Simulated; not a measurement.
# AlCu (Pm-3m): relaxing the cell for a phonon run

Aim: bring AlCu (Pm-3m) to small forces and stress, as phonons need.

Method: DFT PBEsol, scalar-relativistic, plane waves, PAW.

### Step 1. The structure

Symmetry: Pm-3m, No. 221, cubic system. The conventional cell has a = 2.998 Å, b = 2.998 Å, c = 2.998 Å, α = 90.00°, β = 90.00°, γ = 90.00°. Al has 8 Cu at 2.60 Å nearest. Nearest to Cu lie 8 Al at 2.60 Å. Farther neighbours are not listed.

### Step 2. Probe on a coarse mesh

First a cheap look: the gap decides the mesh and the occupations, the pressure tells how far the cell has to move.

Input file input.yaml:

```yaml
crystal:
  lattice:
    - [2.997509, 0.0, 0.0]
    - [0.0, 2.997509, 0.0]
    - [0.0, 0.0, 2.997509]
  atoms:
    - { symbol: Al, position: [0.0, 0.0, 0.0] }
    - { symbol: Cu, position: [0.5, 0.5, 0.5] }
kpoints:
  mp_grid: { grid: [6, 6, 6] }
hamiltonian:
  xc: pbesol
scf:
  occupations: { method: gaussian, width: 0.1 }
output:
  forces: true
  stress: true
  eigenvalues: true
```

Command:

```console
> dft run input.yaml --threads 4 --pin off --max-ram 7168MiB --backend cpu --events-out ev --progress --plain --runs-dir out
```

Numbers of over 12 decimals in the logs are rounded to 6 here.

The program printed:

```text
Engine: dft, x86_64-unknown-linux-gnu
Pseudopotentials: kind: paw
Pseudopotential: Al, paw, valence charge 3, recommended cutoff 420 eV (normal), Al.paw
Pseudopotential: Cu, paw, valence charge 19, recommended cutoff 420 eV (normal), Cu.paw
Functional definition: PBEsol
  exchange = pbesol_x
  correlation = pbesol_c
Crystal: 2 atoms, lattice volume = 26.933 Å³
[...]
--- Band table (eV; the first three rows and the last of 20) ---
  k-point 0: bands = [... 7 lower, 9.1422, 9.1422, 9.1422, 16.7600, 16.7600, 16.7600, 19.2652, 19.2652]
  k-point 1: bands = [... 7 lower, 9.0219, 9.0219, 9.1556, 13.5840, 17.3170, 17.3170, 19.4238, 21.3516]
  k-point 2: bands = [... 7 lower, 8.8016, 8.8016, 9.1825, 10.5971, 18.8568, 18.8568, 19.8377, 22.8246]
  k-point 19: bands = [... 7 lower, 9.5424, 9.5424, 13.6722, 13.6722, 13.6722, 14.7586, 15.1771, 15.1771]
[key lines of the parts left out:]
SCF converged after 6 iterations
Free energy (F): -7113.627767 eV
Fermi energy:    13.006414 eV
P = ⅓ Tr σ = -4.0848 GPa (-40.848 kbar)
```

Elapsed: 0.33 s, on 4 threads of Intel Xeon 6975P-C (Granite Rapids), shared host; peak memory 0.33 GiB; 0.65 s of CPU time.

Numbers from this step:

| Quantity | Value |
| --- | --- |
| pressure | -4.085 GPa |
| volume per atom | 13.47 Å³ |
| gap on the k-mesh | 0 eV |

The coarse mesh shows no gap and a pressure of -4.1 GPa.

### Step 3. Relaxation

The cell and atoms are relaxed, since residual forces and stress would shift the frequencies.

input.yaml, the sections that differ from step 2:

```yaml
kpoints:
  mp_grid: { grid: [12, 12, 12] }
relax:
  adjacent_minimum: "off"
  f_tol: 0.005
  max_steps: 80
  cell: { stress_tol: 0.05 }
# crystal, hamiltonian, scf, output: as in step 2
```

The program printed:

```text
[...]
Crystal: 2 atoms, lattice volume = 26.933 Å³
Basis set: ecut = 420 eV, 515 PW (Γ), exchange–correlation on 48×48×48 points (8 copies of the dense FFT grid, shifted against one another)
Bands: 15, of which v1, the nominal top of the filled ones, is band 11 counted from 1 (10 counted from 0)
Symmetry: 48 space group operations
[...]
k-points: 84 of 1728
[...]
SCF iter   1: F=—  HF=-7113.633679 eV  |F-HF|=—  |Δ(HF+E_count)|=         —  Δρ=1.62e-2  dr2=3.59e-2  ethr=1.77e-3  ⟨swp⟩=4.3  Hψ=5696  notcnv=0
[...]
SCF iter   6: F=-7113.626363 eV  HF=-7113.626363 eV  |F-HF|=1.56e-10  |Δ(HF+E_count)|=   1.47e-8  Δρ=1.62e-6  dr2=2.00e-10  ethr=4.93e-11  ⟨swp⟩=2.3  Hψ=4278  notcnv=0
SCF 1 converged in 6 iterations: F = -7113.626363 eV  dr2 = 2.00e-10
[...]
relax step   1: F+E_penalty+E_count = -7113.62636283 eV  Δ(F+E_penalty+E_count) = +0.000e0 eV  max|allowed force component| = 4.289e-30 eV/Å  Δτ_max = 0.0000 Å  P = -4.883 GPa  Ω = 26.933 Å³  (6 SCF iters, dr2 threshold 1.00e-7 eV, accepted)
Crystal: 2 atoms, lattice volume = 26.143 Å³
Basis set: ecut = 420 eV, 485 PW (Γ), exchange–correlation on 48×48×48 points (8 copies of the dense FFT grid, shifted against one another)
[...]
iter 1 solved again at ethr=1.51e-4 eV; its pass at ethr=3.10e-3 eV (dr2=3.32e-2 eV) is discarded
[...]
SCF iter   6: F=-7113.642870 eV  HF=-7113.642870 eV  |F-HF|=5.46e-12  |Δ(HF+E_count)|=   5.61e-9  Δρ=5.08e-7  dr2=2.26e-11  ethr=5.65e-11  ⟨swp⟩=2.2  Hψ=3921  notcnv=0
SCF 2 converged in 6 iterations: F = -7113.642870 eV  dr2 = 2.26e-11
relax step   2: F+E_penalty+E_count = -7113.64287011 eV  Δ(F+E_penalty+E_count) = -1.651e-2 eV  max|allowed force component| = 3.164e-30 eV/Å  Δτ_max = 0.0000 Å  P = -1.581 GPa  Ω = 26.143 Å³  energy of the carried Pulay correction = +3.378e-4 eV  (6 SCF iters, dr2 threshold 2.00e-7 eV, accepted)
Crystal: 2 atoms, lattice volume = 25.780 Å³
[...]
SCF iter   6: F=-7113.644685 eV  HF=-7113.644685 eV  |F-HF|=7.55e-10  |Δ(HF+E_count)|=   4.47e-9  Δρ=1.88e-6  dr2=8.87e-10  ethr=3.00e-10  ⟨swp⟩=2.1  Hψ=4075  notcnv=0
the search or the solves at the SCF's close seem to have found levels that the self-consistency loop had missed (the run counts 1). By its estimate they hold under 1e-12 electrons; where the run keeps them, the occupations were computed again with them
SCF 3 converged in 6 iterations: F = -7113.644685 eV  dr2 = 8.87e-10
relax step   3: F+E_penalty+E_count = -7113.64468514 eV  Δ(F+E_penalty+E_count) = -1.815e-3 eV  max|allowed force component| = 6.336e-30 eV/Å  Δτ_max = 0.0000 Å  P = +0.139 GPa  Ω = 25.780 Å³  energy of the carried Pulay correction = +4.960e-4 eV  (6 SCF iters, dr2 threshold 2.00e-7 eV, accepted)
[...]
relax step   4: F+E_penalty+E_count = -7113.64468509 eV  Δ(F+E_penalty+E_count) = +5.355e-8 eV  max|allowed force component| = 3.040e-30 eV/Å  Δτ_max = 0.0000 Å  P = +0.001 GPa  Ω = 25.808 Å³  energy of the carried Pulay correction = +4.837e-4 eV  (6 SCF iters, dr2 threshold 4.85e-8 eV, accepted)
Basis set: ecut = 420 eV, 485 PW (Γ), exchange–correlation on 40×40×40 points (8 copies of the dense FFT grid, shifted against one another)
[...]
SCF iter   6: F=-7113.644236 eV  HF=-7113.644236 eV  |F-HF|=1.82e-12  |Δ(HF+E_count)|=  9.09e-13  Δρ=1.08e-8  dr2=4.42e-15  ethr=1.00e-12  ⟨swp⟩=3.1  Hψ=4611  notcnv=0
SCF 5 converged in 6 iterations: F = -7113.644236 eV  dr2 = 4.42e-15
relax step   5: F+E_penalty+E_count = -7113.64423589 eV  Δ(F+E_penalty+E_count) = +4.492e-4 eV  max|allowed force component| = 1.371e-29 eV/Å  Δτ_max = 0.0000 Å  P = -0.003 GPa  Ω = 25.808 Å³  stress off target by 2.81e-3 GPa  SCF on the basis re-selected at this cell (its energy is not comparable with the rows above)  (6 SCF iters)
basis re-selected at this cell: Δ(F+E_penalty+E_count) = +4.492e-4 eV, ΔP = -0.004 GPa vs the last step (what re-selecting the basis moved, of the pressure what is left beyond the Pulay correction that the steps carried, after the strain that the cell walked since its last selection, with what the two solves' SCF thresholds leave and, on support functions, any second-order correction that the steps lacked; it is no measure of the basis error at this ecutwfc). The dense FFT grid was sized anew with the basis: this SCF ran on 20×20×20 points, the steps before it on 24×24×24, so part of this shift can come from that change (see relax.cell in the input reference). [rest of the remark cut]
SCF converged after 6 iterations
Free energy (F): -7113.644236 eV
[...]
Internal energy: -7113.641278 eV  (E = F + TS)
E sigma→0 (E₀):  -7113.642757 eV
Entropy (-TS):   -0.002958 eV (-1.479 meV/atom)
Fermi energy:    13.652985 eV
[...]
--- Stress (GPa, compression-positive) ---
       -0.002811       0.000000      -0.000000
        0.000000      -0.002811      -0.000000
       -0.000000      -0.000000      -0.002811
  P = ⅓ Tr σ = -0.0028 GPa (-0.028 kbar)
--- Band table (eV; the first three rows and the last of 84) ---
  k-point 0: bands = [... 7 lower, 9.6758, 9.6758, 9.6758, 17.5788, 17.5788, 17.5788, 20.0399, 20.0399]
  k-point 1: bands = [... 7 lower, 9.6409, 9.6409, 9.6797, 16.2756, 17.7251, 17.7251, 20.0785, 21.1264]
  k-point 2: bands = [... 7 lower, 9.5484, 9.5484, 9.6902, 14.3141, 18.1523, 18.1523, 20.1923, 22.3139]
  k-point 83: bands = [... 7 lower, 10.1058, 10.1058, 14.2880, 14.2880, 14.2880, 15.7778, 15.9767, 15.9767]
--- Relaxed structure (4 steps of the walk, 4 accepted, 1 SCFs on fresh bases) ---
  F+E_penalty+E_count = -7113.64423589 eV   max|allowed force component| = 1.371e-29 eV/Å   (the final SCF, on the basis selected at the relaxed cell)
  cell:  # Å, volume = 25.8085 Å³
    - [2.955203, 0, 0]
    - [0, 2.955203, 0]
    - [0, 0, 2.955203]
  atoms:
    - { symbol: Al, position: [0, 0, 0] }
    - { symbol: Cu, position: [0.5, 0.5, 0.5] }
```

Wall time 3.2 s (4 threads); peak memory 0.4 GiB.

Relaxation path:

```csv
step,energy less that of the first step (eV),largest force component (eV/Å),pressure (GPa),volume (Å³)
1,0.0000,0.0000,-4.88,26.93
2,-0.0165,0.0000,-1.58,26.14
3,-0.0183,0.0000,0.14,25.78
4,-0.0183,0.0000,0.00,25.81
5*,-0.0179,0.0000,0.00,25.81
```

Relaxation steps marked * repeat the geometry before them on a plane-wave basis chosen anew for their cell, so energy and pressure can jump there.

Forces are held to the 48 operations that the run works with; a distortion that breaks them can't arise in this run.

| conventional cell, symmetrised | before | after | change |
| --- | --- | --- | --- |
| a (Å) | 2.998 | 2.955 | -1.4 % |
| b (Å) | 2.998 | 2.955 | -1.4 % |
| c (Å) | 2.998 | 2.955 | -1.4 % |
| volume (Å³/atom) | 13.47 | 12.90 | -4.2 % |

The relaxed structure:

```xyz
2
Lattice="2.9552 0.0000 0.0000 0.0000 2.9552 0.0000 0.0000 0.0000 2.9552" Properties=species:S:1:pos:R:3 pbc="T T T"
Al    0.0000    0.0000    0.0000
Cu    1.4776    1.4776    1.4776
```

Numbers from this step:

* pressure: -0.002811 GPa
* volume per atom: 12.90 Å³

In this step the volume went from 13.47 to 12.90 Å³/atom.

### Step 4. Relaxing to small forces for the phonons

Phonons need a cell at rest on their own settings, so the relaxation is repeated with tight tolerances on forces and stress on the k mesh and occupations of the first response run.

Input file input.yaml:

```yaml
crystal:
  lattice:
    - [2.9552029771, 0.0, 0.0]
    - [0.0, 2.9552029771, 0.0]
    - [0.0, 0.0, 2.9552029771]
  atoms:
    - { symbol: Al, position: [0.0, 0.0, 0.0] }
    - { symbol: Cu, position: [0.5, 0.5, 0.5] }
kpoints:
  mp_grid: { grid: [12, 12, 12] }
hamiltonian:
  xc: pbesol
scf:
  occupations: { method: methfessel_paxton, width: 0.15 }
output:
  forces: true
  stress: true
  eigenvalues: true
  write_density: true
  write_potential: true
  elf: true
  volumetric_format: npy
relax:
  adjacent_minimum: "off"
  f_tol: 0.001
  max_steps: 60
  cell: { stress_tol: 0.01 }
```

The program printed:

```text
[...]
Crystal: 2 atoms, lattice volume = 25.808 Å³
Basis set: ecut = 420 eV, 485 PW (Γ), exchange–correlation on 40×40×40 points (8 copies of the dense FFT grid, shifted against one another)
Bands: 15, of which v1, the nominal top of the filled ones, is band 11 counted from 1 (10 counted from 0)
[... 1 set-up line as in the run before ...]
[...]
k-points: 84 of 1728
[...]
k-point 83: bands = [... 7 lower, 10.1074, 10.1074, 14.2896, 14.2896, 14.2896, 15.7799, 15.9785, 15.9785]
--- Relaxed structure (2 steps of the walk, 2 accepted, 1 SCFs on fresh bases) ---
[...]
cell:  # Å, volume = 25.8059 Å³
    - [2.955105, 0.0, 0.0]
    - [0.0, 2.955105, 0.0]
    - [0.0, 0.0, 2.955105]
  atoms:
    - { symbol: Al, position: [0.0, 0, 0] }
    - { symbol: Cu, position: [0.500000, 0.500000, 0.500000] }
[key lines of the parts left out:]
SCF converged after 7 iterations
Free energy (F): -7113.642933 eV
Fermi energy:    13.653948 eV
P = ⅓ Tr σ = -0.0071 GPa (-0.071 kbar)
```

Elapsed: 2.2 s, on 4 threads; peak memory 0.4 GiB; 6.2 s of CPU time.

Little changed from the start: no atom moved by 0.005 Å and no cell edge by 0.1 %.

This step gave:

```
pressure : -0.007134 GPa
```

Valence density in the ac plane at fractional y = 0.000, with atoms of Al within 0.2 Å of it. It is the smooth field of the valence electrons, not physical close to the nuclei.

Ten even steps from '_' (0.06 e/Å³) to '@' (0.22 e/Å³):
```
____..==%%@@%%%%%%%%@@%%==..__
__..--**@@@@%%%%%%%%@@@@**--..
--==**%%@@@@@@%%%%@@@@@@%%**==
##%%@@@@@@@@%%%%%%%%@@@@@@@@%%
@@@@@@@@@@@@%%%%%%%%@@@@@@@@@@
%%%%%%@@%%%%%%%%%%%%%%%%@@%%%%
%%%%%%%%%%%%%%####%%%%%%%%%%%%
%%%%%%%%%%%%%%####%%%%%%%%%%%%
%%%%%%@@%%%%%%%%%%%%%%%%@@%%%%
@@@@@@@@@@@@%%%%%%%%@@@@@@@@@@
##%%@@@@@@@@%%%%%%%%@@@@@@@@%%
--==**%%@@@@@@%%%%@@@@@@%%**==
__..--**@@@@%%%%%%%%@@@@**--..
____..==%%@@%%%%%%%%@@%%==..__
______--##@@%%%%%%%%@@##--____
```
Columns run along a (3.0 Å), rows up along c (3.0 Å). Atoms in or near the plane, at fractional coordinates: Al at (0.00, 0.00).

ELF in the ac plane at fractional y = 0.000, with atoms of Al within 0.2 Å of it. It is the smooth field of the valence electrons, not physical close to the nuclei.

Ten even steps from '0' (0.01) to '9' (0.52):
```
210169999996101
000489999998400
114799988999741
568999877899986
999998766789999
999987666678999
999876655667899
999876655667899
999987666678999
999998766789999
568999877899986
114799988999741
000489999998400
210169999996101
320159999995102
```
Columns run along a (3.0 Å), rows up along c (3.0 Å). Atoms in or near the plane, at fractional coordinates: Al at (0.00, 0.00).

Electrostatic potential energy in the ac plane at fractional y = 0.000, with atoms of Al within 0.2 Å of it. With pseudopotentials it is smooth inside the atoms' cores, unlike the true potential.

Ten even steps from '0' (-6 eV) to '9' (15 eV):
```
653015899851035
330026899862003
000157899875100
012578999987521
556789999998765
788899999999888
899999999999999
899999999999999
788899999999888
556789999998765
012578999987521
000157899875100
330026899862003
653015899851035
763005788750036
```
Columns run along a (3.0 Å; values clipped at the 3rd and 97th percentile), rows up along c (3.0 Å). Atoms in or near the plane, at fractional coordinates: Al at (0.00, 0.00).

The forces vanish by symmetry and the pressure is -0.007 GPa, within the tolerances set. The cell now holds 12.90 Å³/atom.

### Step 5. Results

```
space group after relaxation (within 0.01 Å) : Pm-3m
lattice constant a                           : 2.955 Å
lattice constant b                           : 2.955 Å
lattice constant c                           : 2.955 Å
volume per atom                              : 12.9 Å³
```

The forces vanish by symmetry and the pressure is -0.007 GPa, within the tolerances set. The cell now holds 12.90 Å³/atom. The relaxation keeps the symmetry of its start, so it says nothing on stability against lower symmetry.

[Logs are printed without paths, hosts, clocks, repeated set-up lines and the standing remarks that a program may print on its own settings, such as how far it seeks lower states.]

[Hosts, paths, dates, database ids (printed as entryN), source tags and the programs' standing remarks are cut or masked in the printed files.]
